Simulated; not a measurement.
# The complex V_Zn-H in ZnS (F-43m) at charge −1, part 2 of 2

Aim: the structure, spin and electronic states of V_Zn-H in ZnS (F-43m) with charge −1. The model is a cell of 54 host atoms with 1 Zn taken out and 1 H put in.

Plane-wave PAW DFT, r2SCAN; relaxation and single points of a defect supercell at fixed charge in a uniform background.

So far. Step 2 (Relaxation, r2SCAN): Neighbours of the added atoms: H54: S22 1.35, S40 2.78, S24 2.91 Å.

### Step 3. Levels and charges at this geometry

Level of this step: plane-wave PAW DFT, r2SCAN; single point of a charged defect supercell on the structure relaxed with r2SCAN; PAW set soft_1.

The relaxed structure is kept and the sampling changed to a 2×2×2 shifted mesh. This run also reports how far each state near the gap is spread, and the spin density at the nuclei.

The sampling is now a 2×2×2 shifted mesh.

The input, qm1_M2.point/input.yaml:

```yaml
crystal:
  checkpoint: "../qm1_M2.relax.run"
  host: checkpoint
total_charge: -1
basis:
  ecutwfc: 500
  xc_grid: 2
hamiltonian:
  xc: r2scan
  pseudopotentials: { kind: paw, paw: { folder: soft_1 } }
kpoints:
  mp_grid: { grid: [2, 2, 2], shift: [0.5, 0.5, 0.5] }
magnetization:
  spin_polarized: true
  initial_magnetization: 2
  spin_locking: { lock_magnetization: hard }
scf:
  occupations: { method: fermi_dirac, width: 0.01 }
  max_iter: 100
output:
  forces: true
  eigenvalues: true
  charged_corrections:
    epsilon: 6.09
    static_epsilon: 9.21
    defect_position: [0.666667, 0.333333, 0.666667]
  eigenstates: { localisation: true }
  populations: true
  efg: {}
  band_densities: [{ bands: [v1, v1] }, { bands: [c1, c1] }]
  write_density: true
  write_potential: true
  volumetric_format: npy
checkpoint:
  read: "../qm1_M2.relax.run"
  write: "../qm1_M2.point.run"
  compress: false
  write_wavefunctions: false
  write_every: 100000
```

The run is started by

```bash
dft run input.yaml --threads 4 --pin off --max-ram 15073MiB --backend cpu --events-out ev --progress --plain --runs-dir out
```

Numbers of over 12 decimals in the logs are rounded to 6 here.

Log:

```text
[...]
crystal.checkpoint: the structure is that of <dir>, a `relax` run, at its step 13: its result, under r2scan at a charge of -1 e; 54 atoms read, 0 with a starting moment; crystal.structure_sha256 for this input is
[...]
Crystal: 54 atoms, lattice volume = 1057.178 Å³
Basis set: ecut = 500 eV, 26813 PW (Γ), exchange–correlation on 180×180×180 points (8 copies of the dense FFT grid, shifted against one another)
Bands: 293, of which v1, the nominal top of the filled ones, is band 238 counted from 1 (237 counted from 0)
Symmetry: 1 space group operations
[...]
k-points: 4 of 8 (time reversal used)
[...]
Stability of the state it starts from, as read at its close in the collinear treatment: not read, because the mixer in use, unlike msr1, does not test its closes by its own steps (another_mixer); its run was given moments
Starting moments: Σ|m| = 2 μB on 54 of 54 sites; this step starts from the density that it was given
[...]
SCF iter   1: F=—  HF=-110981.156552 eV  |F-HF|=—  |Δ(HF+E_count)|=         —  Δρ=2.20e-3 (↑1.06e-3 ↓2.20e-3)  dr2=1.42e-1  dr2_τ=1.03e-3  dr2_m=9.31e-3  M=2.000 μB ∫|m|=2.023 μB  β_m=1.20  ethr=2.95e-5  ⟨swp⟩=12.5  Hψ=23589  notcnv=0  defer=53
[...]
spin=Collinear: Kerker preconditioning applied to the charge; magnetization (m = ρ↑ − ρ↓) channel mixes plain (no charge-response kernel on spin).
SCF iter   2: F=—  HF=-110981.168809 eV  |F-HF|=—  |Δ(HF+E_count)|=   1.23e-2  Δρ=1.93e-3 (↑1.02e-3 ↓1.93e-3)  dr2=2.01e-1  dr2_τ=2.65e-4  dr2_m=3.09e-3  M=2.000 μB ∫|m|=2.020 μB  β_m=1.20  ethr=2.95e-5  ⟨swp⟩=3.0  Hψ=4480  notcnv=0  defer=333  κ⁻¹=1.0e0(r=1)
[...]
SCF iter  22: F=-110981.143466 eV  HF=-110981.143466 eV  |F-HF|=1.71e-8  |Δ(HF+E_count)|=   1.93e-8  Δρ=6.00e-7 (↑5.60e-7 ↓6.00e-7)  dr2=1.99e-8  dr2_τ=1.26e-10  dr2_m=2.48e-10  M=2.000 μB ∫|m|=2.017 μB  ethr=1.39e-11  ⟨swp⟩=8.0  Hψ=14685  notcnv=0
SCF 1 converged in 22 iterations: F = -110981.143466 eV  dr2 = 1.99e-8
[...]
this state was not tested for a lower state beside it, because the mixer in use, unlike msr1, does not test its closes by its own steps (another_mixer; see scf.mixing.algorithm and scf.lower_state_search)
SCF converged after 22 iterations
Magnetization: 2.0000 μB (239.0000 up, 237.0000 down)
Absolute magnetization: 2.0253 μB (∫|ρ↑−ρ↓|, with the PAW one-centre terms)
[...]
Per-site moments (μB) at R_I (Å): [(0.00788571, 0.959604), (0.046172, 0.959016), (0.00976611, 0.959587), [... 51 left out ...]
Free energy (F): -110981.143466 eV
[...]
Internal energy: -110981.133970 eV  (E = F + TS)
E sigma→0 (E₀):  -110981.138718 eV
Entropy (-TS):   -0.009496 eV (-0.176 meV/atom)
Fermi energy:    7.320179 (↑ 9.276838, ↓ 5.368765) eV
[...]
--- Forces (eV/Å), atoms counted from 1 ---
  atom   1  Zn     0.01881853     0.02543726     0.02186860
  atom   2  S     -0.01635660    -0.01245012    -0.03133590
  [... 2 atoms left out ...]
  atom   5  Zn     0.03180566     0.06768991    -0.07651153
  [... 3 atoms left out ...]
  atom   9  Zn     0.03077474    -0.10059314     0.07336326
  [... 1 atom left out ...]
  atom  11  Zn     0.09071188     0.07735369     0.07759305
  [... 10 atoms left out ...]
  atom  22  S     -0.07504048    -0.05752289    -0.05988857
  [... 1 atom left out ...]
  atom  24  S     -0.10204182    -0.00952870     0.08030012
  [... 3 atoms left out ...]
  atom  28  S     -0.09657410     0.08290964    -0.01845223
  [... 11 atoms left out ...]
  atom  40  S      0.01231621     0.00434613    -0.01238723
  [... 2 atoms left out ...]
  atom  43  Zn     0.02814952     0.01953481     0.01418558
  [... 8 atoms left out ...]
  atom  52  Zn     0.01842609     0.00206564     0.00980288
  [... 1 atom left out ...]
  atom  54  H      0.05411787     0.00760620     0.01222421
  max |Σ_I F_I| component: 6.42e-4 eV/Å
--- PAW observables at the nuclei: V_zz in 10²¹ V/m², potentials from the cell's mean, atoms counted from 1 ---
  [... 8 lines on atoms farther from the defect left out ...]
  atom   5  Zn V_zz =    -2.275682   η = 0.1313   by run symmetry: allowed
            electrostatic potential = -3942.181949 V   contact ρ = 169879.929552 e/Å³   contact ρ_s (e/Å³): all electrons +0.555730, valence +0.567216
  [... 6 lines on atoms farther from the defect left out ...]
  atom   9  Zn V_zz =    -2.407411   η = 0.2074   by run symmetry: allowed
[...]
atom  11  Zn V_zz =    -3.078690   η = 0.1914   by run symmetry: allowed
[...]
atom  22  S  V_zz =   +10.930169   η = 0.0026   by run symmetry: allowed
[...]
atom  24  S  V_zz =    -2.720282   η = 0.2646   by run symmetry: allowed
[...]
atom  28  S  V_zz =    -2.455340   η = 0.2200   by run symmetry: allowed
[...]
atom  40  S  V_zz =    -3.209463   η = 0.1322   by run symmetry: allowed
[...]
atom  43  Zn V_zz =    -2.474503   η = 0.2728   by run symmetry: allowed
[...]
atom  52  Zn V_zz =    -2.327204   η = 0.3140   by run symmetry: allowed
[...]
atom  54  H  V_zz =    +1.931445   η = 0.0022   by run symmetry: allowed
[...]
--- Charged-cell corrections in eV (Makov–Payne, q = -1.000 e, ε = 6.090 of the electrons, 9.210 with the ions) ---
[...]
E_corr1          = +0.335193  (monopole, q²α_M/2εL)
  F Makov-Payne    = n/a  (the rows are of the electrons' constant alone; dft place-levels tells what screens the charge)
[...]
--- Band table (eV; the first three rows and the last of 8) ---
[...]
[... further k-points left out ...]
--- Löwdin populations: 54 sites ---
  site symbol       q [e]    m [muB]
     0     Zn     10.6982     0.0220
     1      S      7.1142     0.0652
  [... 2 atoms left out ...]
     4     Zn     10.6919     0.0145
  [... 3 atoms left out ...]
     8     Zn     10.6917     0.0144
  [... 1 atom left out ...]
    10     Zn     10.6972     0.0193
  [... 10 atoms left out ...]
    21      S      6.6520     0.0248
  [... 1 atom left out ...]
    23      S      7.0383     0.2038
  [... 3 atoms left out ...]
    27      S      7.0312     0.2207
  [... 11 atoms left out ...]
    39      S      7.0524     0.1444
  [... 2 atoms left out ...]
    42     Zn     10.6933     0.0190
  [... 8 atoms left out ...]
    51     Zn     10.6929     0.0192
  [... 1 atom left out ...]
    53      H      0.8442     0.0028
  spilling = 0.010906 (of n_electrons = 476.000000)
--- Band densities, each state counted as filled ---
  window                                       electrons  max residual (eV)  cut levels
  bands: [v1, v1]                    1.000000 + 1.000000             8.1e-5           0
  bands: [c1, c1]                    1.000000 + 1.000000             2.4e-4           0
```

It took 10 min on 4 threads of Arm Neoverse V2, shared host; peak memory 8 GiB; 39 min of CPU time.

Under r2SCAN at a 2×2×2 shifted mesh the largest force component on this structure is 0.10 eV/Å, so it isn't at rest in these settings.

From eigenstates.tsv, first k-point; energies on the run's zero. The participation number counts the atoms that a state is spread over, of 54; bands count from 0.

| spin | band | energy (eV) | occupation | participation | largest share on | share |
| --- | --- | --- | --- | --- | --- | --- |
| down | 230 | 4.747 | 1.00 | 32.2 | S28 | 0.06 |
| down | 231 | 4.814 | 1.00 | 35.1 | S12 | 0.06 |
| down | 232 | 4.821 | 1.00 | 33.4 | S53 | 0.06 |
| down | 233 | 4.823 | 1.00 | 42.7 | S30 | 0.04 |
| down | 234 | 5.083 | 1.00 | 25.8 | S40 | 0.12 |
| down | 235 | 5.103 | 1.00 | 26.4 | S28 | 0.10 |
| down | 236 | 5.463 | 0.00 | 15.1 | S40 | 0.19 |
| down | 237 | 5.512 | 0.00 | 11.3 | S28 | 0.20 |
| down | 238 | 8.581 | 0.00 | 51.6 | Zn33 | 0.03 |
| down | 239 | 9.230 | 0.00 | 43.1 | S22 | 0.05 |
| down | 240 | 9.463 | 0.00 | 38.7 | Zn21 | 0.06 |
| up | 234 | 4.958 | 1.00 | 21.6 | S28 | 0.16 |
| up | 235 | 4.963 | 1.00 | 21.2 | S24 | 0.13 |
| up | 236 | 5.325 | 1.00 | 29.9 | S28 | 0.10 |
| up | 237 | 5.328 | 1.00 | 29.1 | S24 | 0.10 |
| up | 238 | 8.512 | 1.00 | 51.5 | Zn33 | 0.03 |
| up | 239 | 9.165 | 1.00 | 41.8 | S22 | 0.05 |
| up | 240 | 9.411 | 0.00 | 37.4 | Zn21 | 0.06 |
| up | 241 | 9.571 | 0.00 | 47.5 | Zn3 | 0.04 |
| up | 242 | 9.581 | 0.00 | 47.3 | Zn45 | 0.03 |
| up | 243 | 9.584 | 0.00 | 47.1 | Zn29 | 0.04 |
| up | 244 | 9.637 | 0.00 | 43.1 | Zn1 | 0.04 |

Löwdin populations of the atoms near the centre, and their excess over far atoms of the same element, which can also hold differences between inequivalent host sites (the log counts sites from 0):

| atom | distance from the centre (Å) | electrons | excess |
| --- | --- | --- | --- |
| H54 | 1.12 | 0.844 | - |
| S40 | 2.24 | 7.052 | -0.079 |
| S24 | 2.33 | 7.038 | -0.093 |
| S28 | 2.34 | 7.031 | -0.100 |
| S22 | 2.47 | 6.652 | -0.479 |
| Zn11 | 3.73 | 10.697 | -0.001 |
| Zn43 | 3.76 | 10.693 | -0.005 |
| Zn52 | 3.76 | 10.693 | -0.005 |

The largest moments in the atoms' spheres: S28 0.14, S24 0.12, S40 0.09, S32 0.06, S16 0.05, S2 0.05 μB.

Isotropic hyperfine couplings from the contact spin densities (Fermi contact term with core polarisation, no dipolar part), the largest:

| atom | isotope | distance from the centre (Å) | contact spin density (e/Å³) | A (MHz) |
| --- | --- | --- | --- | --- |
| Zn41 | 67Zn | 3.89 | 1.62 | 33.6 |
| Zn45 | 67Zn | 3.88 | 1.61 | 33.5 |
| Zn29 | 67Zn | 3.88 | 1.61 | 33.4 |
| Zn33 | 67Zn | 5.38 | 1.59 | 33.0 |
| Zn19 | 67Zn | 5.39 | 1.58 | 32.9 |
| Zn3 | 67Zn | 5.39 | 1.55 | 32.2 |
| S14 | 33S | 6.99 | 1.25 | 31.8 |
| S4 | 33S | 5.87 | 1.13 | 28.7 |
| S26 | 33S | 4.46 | 1.10 | 28.1 |
| S36 | 33S | 4.47 | 1.10 | 28.0 |

Spin density in the ac plane at fractional y = 0.333, through the centre, with atoms of Zn and H within 0.45 Å of it.

Ten even steps from '_' (-0.10 × 1e-2 e/Å³) to '@' (4.26 × 1e-2 e/Å³), each cell a mean:
```
____________________..==..______..________--::__________________
________________________________....____________________________
________________________________::++**--..______________________
________________________________::**@@@@==..____________________
__________________________________::++**==::____________________
____________________________________........____________________
______________________....______________________________________
::..________________..____..______________________....______..--
::..______________________..____________________..::==::..____..
__________....__________________________________..--****--______
__________........________________________________..==**==..____
______________....__________________________________..::::....__
________________________________________________________________
________________________________________....____________________
____________________________________________....____________....
++..________________....__________________..__....__________..==
::..______..__________..________________________________________
__________......________________....____________________________
__________........______________......__________________________
______________..::..______________......________________________
________________....__________________..________________________
________________________________________________________________
__________________....__________________....____________________
__________________..++==________________..++..__________________
```
Columns run along a (11.4 Å), rows up along c (11.4 Å). Atoms in or near the plane, at fractional coordinates: Zn at (0.00, 0.00), Zn at (0.00, 0.34), Zn at (0.00, 0.66), Zn at (0.34, 0.00), Zn at (0.33, 0.33), Zn at (0.32, 0.67), Zn at (0.67, 0.00), Zn at (0.67, 0.32), H at (0.63, 0.63).

Electrostatic potential energy in the ac plane at fractional y = 0.333, through the centre, with atoms of Zn and H within 0.45 Å of it. With pseudopotentials it is smooth inside the atoms' cores, unlike the true potential.

Ten even steps from '_' (-58 eV) to '@' (11 eV), each cell a mean:
```
__..==%%@@@@@@@@%%**::__..++%%@@@@@@@@##--____--##@@@@@@@@%%**::
++==**%%@@%%####%%%%##++++**%%@@%%##%%%%%%++==++##@@%%####%%%%##
@@@@@@@@@@%%##**##%%@@@@@@@@@@@@%%##**%%@@@@%%%%@@@@@@##**##%%@@
@@@@@@@@@@@@%%%%%%%%@@@@@@@@@@@@@@%%%%%%@@@@@@@@@@@@@@@@%%##%%@@
@@@@@@@@@@@@@@@@@@@@@@@@@@@@@@@@@@@@@@@@@@@@@@@@@@@@@@@@@@@@@@@@
@@@@@@@@@@@@@@%%######@@@@@@@@@@@@@@@@@@@@@@@@@@@@@@@@@@@@%%%%%%
++%%@@@@@@@@@@%%==::::++%%@@@@@@@@@@@@@@@@@@@@@@@@@@@@@@@@**----
__--##@@@@@@@@%%++..____==%%@@@@@@@@@@@@@@@@@@@@@@@@@@@@@@**::__
__..++%%@@@@@@@@%%==..__--##@@@@@@@@@@%%%%@@@@@@@@@@@@@@@@%%++..
====**%%@@%%####%%%%##++**%%@@@@%%%%%%%%%%@@@@@@@@@@%%####%%%%##
@@%%@@@@@@%%##**##%%@@@@@@@@@@@@%%####%%@@@@@@@@@@@@@@##**##%%@@
@@@@@@@@@@@@%%%%%%%%@@@@@@@@@@@@@@%%##%%@@@@@@@@@@@@@@@@%%##%%@@
@@@@@@@@@@@@@@@@@@@@@@@@@@@@@@@@@@@@@@@@@@@@@@@@@@@@@@@@@@@@@@@@
%%@@@@@@@@@@@@@@%%##%%@@@@@@@@@@@@@@@@%%%%%%@@@@@@@@@@@@@@%%####
--**@@@@@@@@@@%%**--::++%%@@@@@@@@@@%%**--==**%%@@@@@@@@@@**--..
__::**@@@@@@@@@@**..____--##@@@@@@@@%%++..__..++%%@@@@@@@@##--__
__..==%%@@@@@@@@%%++..__::**%%@@@@@@@@##--____::**@@@@@@@@@@##--
**++##%%@@%%####%%%%##++++##%%@@%%##%%%%%%++--==**%%%%%%##%%@@%%
@@@@@@@@@@%%##**##%%@@@@%%@@@@@@%%##**%%@@@@%%%%%%@@@@%%**##%%@@
@@@@@@@@@@@@@@%%%%%%@@@@@@@@@@@@@@%%##%%@@@@@@@@@@@@@@@@%%##%%@@
@@@@@@@@@@@@@@@@@@@@@@@@@@@@@@@@@@@@@@@@@@@@@@@@@@@@@@@@@@@@@@@@
%%@@@@@@@@@@@@@@%%##%%@@@@@@@@@@@@@@@@%%%%%%@@@@@@@@@@@@@@%%##%%
==##@@@@@@@@@@@@**--::==##@@@@@@@@@@%%==----**@@@@@@@@@@@@##--::
__::##@@@@@@@@@@**::____--##@@@@@@@@%%==____..**@@@@@@@@@@##--__
```
Columns run along a (11.4 Å; values clipped at the 3rd and 97th percentile), rows up along c (11.4 Å). Atoms in or near the plane, at fractional coordinates: Zn at (0.00, 0.00), Zn at (0.00, 0.34), Zn at (0.00, 0.66), Zn at (0.34, 0.00), Zn at (0.33, 0.33), Zn at (0.32, 0.67), Zn at (0.67, 0.00), Zn at (0.67, 0.32), H at (0.63, 0.63).

Valence density in the ac plane at fractional y = 0.333, through the centre, with atoms of Zn and H within 0.45 Å of it. It is the smooth field of the valence electrons, not physical close to the nuclei.

Ten steps, logarithmic in the rise over the least value, from '0' (0 e/Å³) to '9' (30 e/Å³), each cell a mean:
```
87311111136863111112588411111126
33211222212332112221234311222212
11001122211010112222111101122221
00000112221000001222100000012221
00000001111000000011100000001111
10000001221100000000000000000111
31000001366310000000000000000245
85100001379841000000000000001259
96311111147742111111100001111137
43211222212221112222100001222212
11101122211000112222100000122221
00000112221000001222100000012221
00000001111000000111100000001111
10000001121100000011110000000122
52000001246410000012442100000246
96210001269851000013697310000158
76311111137862111112588521111125
22211222212332112221134321222211
00001122211110112222111111122221
00000112211000001222110000012221
00000001111000000111110000001111
10000000121100000011110000000111
42000001246410000013542000000245
96210001259951000014897310000158
```
Columns run along a (11.4 Å), rows up along c (11.4 Å). Atoms in or near the plane, at fractional coordinates: Zn at (0.00, 0.00), Zn at (0.00, 0.34), Zn at (0.00, 0.66), Zn at (0.34, 0.00), Zn at (0.33, 0.33), Zn at (0.32, 0.67), Zn at (0.67, 0.00), Zn at (0.67, 0.32), H at (0.63, 0.63).

From the caveats of place-levels on the r2SCAN run of this state at a 2×2×2 shifted mesh, each cut to its opening words:

- charge −1 (2 μB): how wide its charge is, is not read beside other atoms or cores, and a band state would take no correction
- charge −1 (2 μB): its alignment with the host at atomic sites is doubtful: the mean over the far sites moves by -0.0913 eV from their farther parts to their nearer, more than [...]
- charge −1 (2 μB): its moments are held at its close (magnetization.spin_locking), by a field of 1.954 eV a Bohr magneton, and its energy and levels are of the state that this [...]
- charge −1 (2 μB): flagged: stability check not made

### Step 4. Results

```json
{"charge": "−1", "total moment": "2.00 μB, locked in the input", "energy over the lowest state of this charge, uncorrected": "3.60 eV", "energy gained in the first finished relaxation of this state as set up": "0.94 eV, from the start as set up", "largest displacement from the places given at the start": "0.29 Å", "atoms nearest to the centre": "H 1.12, S 2.24, S 2.33, S 2.34, S 2.47, Zn 3.73, Zn 3.76, Zn 3.76, Zn 3.76, Zn 3.76, Zn 3.77, Zn 3.77, Zn 3.78 Å", "states at the filling edge": "filled in part"}
```

At charge −1 the cell relaxes by 0.94 eV from its start (a figure that depends in part on that start) in its first finished relaxation; after the last one (r2SCAN) atoms stand up to 0.29 Å from the places given at the start. place-levels (r2SCAN) holds charge −1 at 0 μB (lowest) and 2 μB (3.59 eV over the lowest), and puts (0/−1) at 0.28 eV above the valence top, with a gap of 2.70 eV. Another run of this charge, with another spin or start, lies 3.60 eV lower under r2SCAN at a 2×2×2 shifted mesh, so this is not the ground state. The energy fell by 0.937 eV from the randomly displaced start; against the sites as typed, H54 ends farthest off, by 0.29 Å, once the mean shift is taken out. Under r2SCAN at a 2×2×2 shifted mesh, some levels at the filling edge are filled in part, under a smearing of 0.01 eV. Under r2SCAN the spin or a carrier reads as spread out; as far as it is, those hyperfine couplings shrink as the cell grows and aren't those of a centre alone. Keep in mind: r2SCAN makes the gap too small and tends to spread out bound carriers; force components of up to 0.10 eV/Å remain in a run at the final settings.

[Logs are printed without paths, hosts, clocks, repeated set-up lines and the standing remarks that a program may print on its own settings, such as how far it seeks lower states.]

[Hosts, paths, dates, database ids (printed as entryN), source tags and the programs' standing remarks are cut or masked in the printed files.]

[A defect's name tells the site on which it was built; relaxed atoms can leave that site.]

[For some hosts the program warned that the k-mesh of the response run may be too coarse for force constants and the static dielectric constant; such warnings are not shown here.]
